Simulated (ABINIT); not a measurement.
# How slowly RPA converges: Sr2MgWO6 (Fm-3m)

Wanted: RPA correlation energy of Sr2MgWO6 (Fm-3m), with cost.

Main program and level: ABINIT 10.8.3; LDA and many-body steps on it, plane waves.

## (1) Starting point

Symmetry: Fm-3m, No. 225, cubic system. Conventional cell: a = 8.029 Å, b = 8.029 Å, c = 8.029 Å, α = 90.00°, β = 90.00°, γ = 90.00°. Nearest to Sr lie 12 O at 2.84 Å. Mg has 6 O at 2.07 Å nearest. Nearest to W lie 6 O at 1.95 Å. Nearest to O lie 1 W at 1.95 Å and 1 Mg at 2.07 Å and 4 Sr at 2.84 Å. Farther neighbours and most contacts between anions are not listed.

The cell and positions are those that the Materials Project relaxed with its own functionals (PBE, PBE+U or r2SCAN), kept fixed. Spin-orbit coupling is left out unless a step names it.

## (2) Empty states on the mesh, 2×2×2 mesh, 468 bands

This step: ABINIT 10.8.3; DFT, LDA, plane waves, norm-conserving pseudopotentials.

The sums over transitions need many empty states on a uniform mesh; this step solves for them.

Contents of run.abi:

```
acell 3*1.0 Angstrom
rprim 
  0.000000000000 4.014636000000 4.014636000000
  4.014636000000 0.000000000000 4.014636000000
  4.014636000000 4.014636000000 0.000000000000
ntypat 4
znucl 38 12 74 8
natom 10
typat 1 1 2 3 4 4 4 4 4 4
xred 
  0.250000000000 0.250000000000 0.250000000000
  0.750000000000 0.750000000000 0.750000000000
  0.500000000000 0.500000000000 0.500000000000
  0.000000000000 -0.000000000000 0.000000000000
  0.757321000000 0.242679000000 0.757321000000
  0.242679000000 0.242679000000 0.757321000000
  0.757321000000 0.757321000000 0.242679000000
  0.757321000000 0.242679000000 0.242679000000
  0.242679000000 0.757321000000 0.242679000000
  0.242679000000 0.757321000000 0.757321000000
pp_dirpath "pseudos"
pseudos "Sr.upf, Mg.upf, W.upf, O.upf"
ecut 38
ngkpt 2 2 2
nshiftk 1
shiftk 0 0 0
kptopt 1
chksymbreak 0
iscf -2
irdden 1
istwfk *1
nband 468
nbdbuf 42
tolwfr 1e-09
nstep 60
prtvol 0
indata_prefix "in"
outdata_prefix "out"
tmpdata_prefix "tmp"
```

Run with:

```console
OMP_NUM_THREADS=1 mpirun -n 4 abinit run.abi > log
```

Numbers of over 12 decimals in the logs are rounded to 6 here.

Log:

```text
.Version 10.8.3 of ABINIT. v10.8.2 released Aug 2026.

 Symmetries : space group Fm -3 m (#225); Bravais cF (face-center cubic)
[... echo of the input left out ...]
== DATASET  1 ==================================================================
-   mpi_nproc: 4, omp_nthreads: 1 (-1 if OMP is not activated)
-    --> not optimal distribution: autoparal keyword recommended in input file <--

--- !DatasetInfo
iteration_state: {dtset: 1, }
dimensions: {natom: 10, nkpt: 3, mband: 468, nsppol: 1, nspinor: 1, nspden: 1, mpw: 9841, }
cutoff_energies: {ecut:  38.0, pawecutdg:  -1.0, }
electrons: {nelect:   8.00000000E+01, charge:   0.00000000E+00, occopt:   1.00000000E+00, tsmear:   1.00000000E-02, }

 Real(R)+Recip(G) space primitive vectors, cartesian coordinates (Bohr,Bohr^-1):
 R(1)=  0.0000000  7.5865625  7.5865625  G(1)= -0.0659060  0.0659060  0.0659060
 R(2)=  7.5865625  0.0000000  7.5865625  G(2)=  0.0659060 -0.0659060  0.0659060
 R(3)=  7.5865625  7.5865625  0.0000000  G(3)=  0.0659060  0.0659060 -0.0659060
 Unit cell volume ucvol=  8.7330334E+02 bohr^3
 Angles (23,13,12)=  6.00000000E+01  6.00000000E+01  6.00000000E+01 degrees

 getcut: wavevector=  0.0000  0.0000  0.0000  ngfft=  60  60  60
         ecut(hartree)=     38.000   => boxcut(ratio)=   2.01527

--- Pseudopotential description ------------------------------------------------
- Sr Generated using ONCVPSP code by D. R. Hamann
- 38.00000  10.00000  180309                  znucl, zion, pspdat
12 -1012 2 -1 1812                            pspcod,pspxc,lmax,lloc,mmax
     nproj     2     2     2     0
  pspatm : epsatm=   12.22067766
         --- l  ekb(1:nproj) -->
             0   10.067142    1.054393
             1    7.520551    1.675795
             2    4.085003    0.971115
 pspatm: atomic psp has been read  and splines computed

- Mg Generated using ONCVPSP code by D. R. Hamann
- 12.00000  10.00000  180309                  znucl, zion, pspdat
12 -1012 1 -1 1510                            pspcod,pspxc,lmax,lloc,mmax
     nproj     2     2     0     0
  pspatm : epsatm=    9.23542517
         --- l  ekb(1:nproj) -->
[...]
pspatm: atomic psp has been read  and splines computed

- W Generated using ONCVPSP code by D. R. Hamann
- 74.00000  14.00000  180309                  znucl, zion, pspdat
12 -1012 3 -1 1380                            pspcod,pspxc,lmax,lloc,mmax
     nproj     2     2     2     2
  pspatm : epsatm=   11.27607432
         --- l  ekb(1:nproj) -->
[...]
pspatm: atomic psp has been read  and splines computed

- O Generated using ONCVPSP code by D. R. Hamann
-  8.00000   6.00000  201201                  znucl, zion, pspdat
12 -1012 2 -1 926                             pspcod,pspxc,lmax,lloc,mmax
     nproj     2     2     1     0
  pspatm : epsatm=    6.27558587
         --- l  ekb(1:nproj) -->
[...]
2   -1.033686
[...]
1.20E-04  6.54E-04  1.31E-03  1.33E-03
 -2.5186E+00 -2.4093E+00 -1.2129E+00 -1.2129E+00 -1.2129E+00 -1.2024E+00
 -1.2024E+00 -1.2024E+00 -9.8528E-01 -9.8372E-01 -4.0929E-01 -3.7170E-01
 -3.7170E-01 -3.5486E-01 -3.5486E-01 -3.5486E-01 -3.3119E-01 -3.3119E-01
[...]
4.5001E+00  4.5119E+00  4.5119E+00  4.5119E+00  4.5173E+00  4.5174E+00
  4.5272E+00  4.5274E+00  4.5436E+00  4.5945E+00  4.5960E+00  4.6024E+00
 prteigrs : prtvol=0 or 1, do not print more k-points.

--- !ResultsGS
iteration_state: {dtset: 1, }
comment   : Summary of ground state results
lattice_vectors:
- [  0.0000000,   7.5865625,   7.5865625, ]
- [  7.5865625,   0.0000000,   7.5865625, ]
- [  7.5865625,   7.5865625,   0.0000000, ]
lattice_lengths: [  10.72902,   10.72902,   10.72902, ]
lattice_angles: [ 60.000,  60.000,  60.000, ] # degrees, (23, 13, 12)
lattice_volume:   8.7330334E+02
convergence: {deltae:  0.000E+00, res2:  0.000E+00, residm:  9.970E-10, diffor:  0.000E+00, }
etotal    :  -3.03359139E+02
entropy   :   0.00000000E+00
fermie    :   2.21215431E-01
cartesian_stress_tensor: null
pressure_GPa: null
xred      :
- [  2.5000E-01,   2.5000E-01,   2.5000E-01, Sr]
- [  7.5000E-01,   7.5000E-01,   7.5000E-01, Sr]
- [  5.0000E-01,   5.0000E-01,   5.0000E-01, Mg]
- [  0.0000E+00,   0.0000E+00,   0.0000E+00,  W]
- [  7.5732E-01,   2.4268E-01,   7.5732E-01,  O]
- [  2.4268E-01,   2.4268E-01,   7.5732E-01,  O]
- [  7.5732E-01,   7.5732E-01,   2.4268E-01,  O]
- [  7.5732E-01,   2.4268E-01,   2.4268E-01,  O]
- [  2.4268E-01,   7.5732E-01,   2.4268E-01,  O]
- [  2.4268E-01,   7.5732E-01,   7.5732E-01,  O]
cartesian_forces: null
force_length_stats: {min: null, max: null, mean: null, }

 Integrated electronic density in atomic spheres:
 ------------------------------------------------
 Atom  Sphere_radius  Integrated_density
[...]
================================================================================

 ----iterations are completed or convergence reached----

 Mean square residual over all n,k,spin=   42.466E-11; max=  99.703E-11
 reduced coordinates (array xred) for   10 atoms
[...]
0.242679000000      0.757321000000      0.242679000000
       0.242679000000      0.757321000000      0.757321000000

 cartesian coordinates (angstrom) at end:
    1      2.007318     2.007318     2.007318
    2      6.021954     6.021954     6.021954
[...]
10      6.080736     4.014636     4.014636
 length scales=  1.889726125908  1.889726125908  1.889726125908 bohr
              =  1.000000000000  1.000000000000  1.000000000000 angstroms
 prteigrs : about to open file out_EIG
 Eigenvalues (hartree) for nkpt=   3  k points:
 kpt#   1, nband=468, wtk=  0.12500, kpt=  0.0000  0.0000  0.0000 (reduced coord)
[...]
4.46561    4.46561    4.46955    4.48776    4.48777    4.48778    4.49998    4.49998
   4.50005    4.51188    4.51190    4.51192    4.51726    4.51736    4.52723    4.52741
   4.54362    4.59454    4.59599    4.60241
 prteigrs : prtvol=0 or 1, do not print more k-points.

== END DATASET(S) ==============================================================
================================================================================

 -outvars: echo values of variables after computation  --------
            nband         468
             nkpt           3
          spgroup         225
 [... the other variables as echoed above ...]

 Calculation completed.
```

Run time: 7.3 min. Hardware: 4 MPI ranks of Arm Neoverse V1, shared host; peak memory 0.62 GiB.

This step gave:

```yaml
gap: 2.654 eV
k_of_the_valence_top: 0, 0, 0
k_of_the_conduction_bottom: 0.5, 0.5, 0
least_direct_gap: 2.731 eV
k_points_computed: 3
lowest_point_of_the_top_converged_band_above_the_valence_top: 109.6839 eV
```

On this mesh the gap is 2.654 eV.

The density comes from a self-consistent run that is not shown.

## (3) RPA energy: 2×2×2 mesh, 103 bands, screening to 43.5 eV

The RPA dielectric matrix is built and inverted for each q.

This step: RPA screening on LDA, plane waves, norm-conserving pseudopotentials.

Changes to run.abi since step 2:

```diff
@@ -28,10 +28,15 @@
 chksymbreak 0
-iscf -2
-irdden 1
 istwfk *1
-nband 468
-nbdbuf 42
-tolwfr 1e-09
-nstep 60
-prtvol 0
+occopt 1
+irdwfk 1
+optdriver 3
+nband 103
+ecuteps 1.6
+inclvkb 2
+awtr 1
+symchi 1
+gwcalctyp 1
+nfreqre 0
+nfreqim 8
+gwrpacorr 1
 indata_prefix "in"
```

Log:

```text
.Version 10.8.3 of ABINIT. v10.8.2 released Aug 2026.

 Symmetries : space group Fm -3 m (#225); Bravais cF (face-center cubic)
[... echo of the input left out ...]
== DATASET  1 ==================================================================
-   mpi_nproc: 4, omp_nthreads: 1 (-1 if OMP is not activated)

--- !DatasetInfo
iteration_state: {dtset: 1, }
dimensions: {natom: 10, nkpt: 3, mband: 103, nsppol: 1, nspinor: 1, nspden: 1, mpw: 9841, }
cutoff_energies: {ecut:  38.0, pawecutdg:  -1.0, }
electrons: {nelect:   8.00000000E+01, charge:   0.00000000E+00, occopt:   1.00000000E+00, tsmear:   1.00000000E-02, }

 SCREENING: Calculation of the susceptibility and dielectric matrices

 Based on a program developped by R.W. Godby, V. Olevano, G. Onida, and L. Reining.
 Incorporated in ABINIT by V. Olevano, G.-M. Rignanese, and M. Torrent.
.Using double precision arithmetic ; gwpc =  8

[... cell and pseudopotentials left out ...]
--------------------------------------------------------------------------------

 ==== K-mesh for the wavefunctions ====
 Number of points in the irreducible wedge :     3
[... list of points left out ...]
 Together with 48 symmetry operations and time-reversal symmetry
 yields     8 points in the full Brillouin Zone.

 ==== Q-mesh for the screening function ====
 Number of points in the irreducible wedge :     3
[... list of points left out ...]
 Together with 48 symmetry operations and time-reversal symmetry
 yields     8 points in the full Brillouin Zone.

 setmesh: FFT mesh size selected  =    36x   36x   36
          total number of points  =        46656

 vcoul_init : cutoff-mode = AUXILIARY_FUNCTION
 q-points for optical limit:   1
     1)      0.000010    0.000020    0.000030

- screening: taking advantage of time-reversal symmetry
- Maximum band index for partially occupied states nbvw = 40
- Remaining bands to be divided among processors   nbcw = 63
- Number of bands treated by each node ~15

 Number of electrons calculated from density =   80.0000; Expected =   80.0000
 average of density, n =  0.091606
 r_s =    1.3761
 omega_plasma =   29.1956 [eV]

 calculating chi0 at frequencies [eV] :
  1    0.000000E+00    0.000000E+00
  2    0.000000E+00    1.343289E+03
  3    0.000000E+00    2.404413E+02
[...]
8    0.000000E+00    3.079585E+00
  9    0.000000E+00    5.512287E-01

--------------------------------------------------------------------------------
  q-point number  1        q = ( 0.000000, 0.000000, 0.000000) [r.l.u.]
--------------------------------------------------------------------------------
[... chi0 elements left out ...]
  [... further frequencies ...]

 For q-point:  0.000010 0.000020 0.000030
  dielectric constant =   5.1838
  dielectric constant without local fields =   6.2266

  Average fulfillment of the sum rule on Im[epsilon] for q-point    1 :     42.58  [%]
[... wings left out ...]
  q-point number  2        q = ( 0.500000, 0.000000, 0.000000) [r.l.u.]
--------------------------------------------------------------------------------
[... chi0 elements left out ...]
  [... further frequencies ...]

  Average fulfillment of the sum rule on Im[epsilon] for q-point    2 :     49.79  [%]

 [... 1 further q-points ...]
```

It took 32 s on 4 MPI ranks; peak memory 1.7 GiB; 2.1 min of CPU time.

Numbers from this step:

```yaml
eps_infinity_with_local_fields_on_this_mesh_along_the_program_s_q_direction: 5.184
the_same_without_local_fields: 6.227
plasma_frequency: 29.20 eV
plane_waves_in_the_screening_matrix: 65
rpa_correlation_energy: -27.36 eV
```

Local fields lower ε∞ by 17 %. On a Γ-centred mesh this coarse the value itself is usually too large, while a short band sum pulls it down.

## (4) RPA energy: 2×2×2 mesh, 176 bands, screening to 70.7 eV

Changes to run.abi since step 3:

```diff
@@ -32,4 +32,4 @@
 optdriver 3
-nband 103
-ecuteps 1.6
+nband 176
+ecuteps 2.6
 inclvkb 2
```

Log:

```text
.Version 10.8.3 of ABINIT. v10.8.2 released Aug 2026.

 Symmetries : space group Fm -3 m (#225); Bravais cF (face-center cubic)
[... echo of the input left out ...]
== DATASET  1 ==================================================================
-   mpi_nproc: 4, omp_nthreads: 1 (-1 if OMP is not activated)

--- !DatasetInfo
iteration_state: {dtset: 1, }
dimensions: {natom: 10, nkpt: 3, mband: 176, nsppol: 1, nspinor: 1, nspden: 1, mpw: 9841, }
cutoff_energies: {ecut:  38.0, pawecutdg:  -1.0, }
electrons: {nelect:   8.00000000E+01, charge:   0.00000000E+00, occopt:   1.00000000E+00, tsmear:   1.00000000E-02, }

 SCREENING: Calculation of the susceptibility and dielectric matrices

 Based on a program developped by R.W. Godby, V. Olevano, G. Onida, and L. Reining.
 Incorporated in ABINIT by V. Olevano, G.-M. Rignanese, and M. Torrent.
.Using double precision arithmetic ; gwpc =  8

[... cell and pseudopotentials left out ...]
--------------------------------------------------------------------------------

 ==== K-mesh for the wavefunctions ====
 Number of points in the irreducible wedge :     3
[...]
- Number of bands treated by each node ~34

 Number of electrons calculated from density =   80.0000; Expected =   80.0000
 average of density, n =  0.091606
 r_s =    1.3761
 omega_plasma =   29.1956 [eV]

 calculating chi0 at frequencies [eV] :
  1    0.000000E+00    0.000000E+00
  2    0.000000E+00    1.343289E+03
  3    0.000000E+00    2.404413E+02
[...]
8    0.000000E+00    3.079585E+00
  9    0.000000E+00    5.512287E-01

--------------------------------------------------------------------------------
  q-point number  1        q = ( 0.000000, 0.000000, 0.000000) [r.l.u.]
--------------------------------------------------------------------------------
[... chi0 elements left out ...]
  [... further frequencies ...]

 For q-point:  0.000010 0.000020 0.000030
  dielectric constant =   5.1825
  dielectric constant without local fields =   6.2785

  Average fulfillment of the sum rule on Im[epsilon] for q-point    1 :     60.12  [%]
[... wings left out ...]
  q-point number  2        q = ( 0.500000, 0.000000, 0.000000) [r.l.u.]
--------------------------------------------------------------------------------
[... chi0 elements left out ...]
  [... further frequencies ...]

  Average fulfillment of the sum rule on Im[epsilon] for q-point    2 :     65.30  [%]

 [... 1 further q-points ...]
```

It took 69 s on 4 MPI ranks; peak memory 2.1 GiB; 4.6 min of CPU time.

This step gave:

* ε∞ with local fields, on this mesh, along the program's q direction: 5.183
* the same without local fields: 6.279
* plasma frequency: 29.20 eV
* plane waves in the screening matrix: 169
* RPA correlation energy: -51.0942 eV

(Continued in part 2 of 2.)

[Paths, hosts, dates, memory and timing lines, banners, echoed tables and standing remarks are left out of the program output.]

[Logs are printed without paths, hosts, clocks, repeated set-up lines and the standing remarks that a program may print on its own settings, such as how far it seeks lower states.]

[Runs of the session that timed out or met a known fault of the program may be left out.]

[Hosts, paths, dates, database ids (printed as entryN), source tags and the programs' standing remarks are cut or masked in the printed files.]

[G0W0 gaps are taken among the corrected bands and points alone; a level outside them can change the order at an edge.]

[Where the unnamed code stands beside ABINIT at settings called matched, ABINIT's density can come from a denser mesh and the files from another edition; pairs whose starting gaps differed by over 0.03 eV were left out, so agreement reads better than it is.]
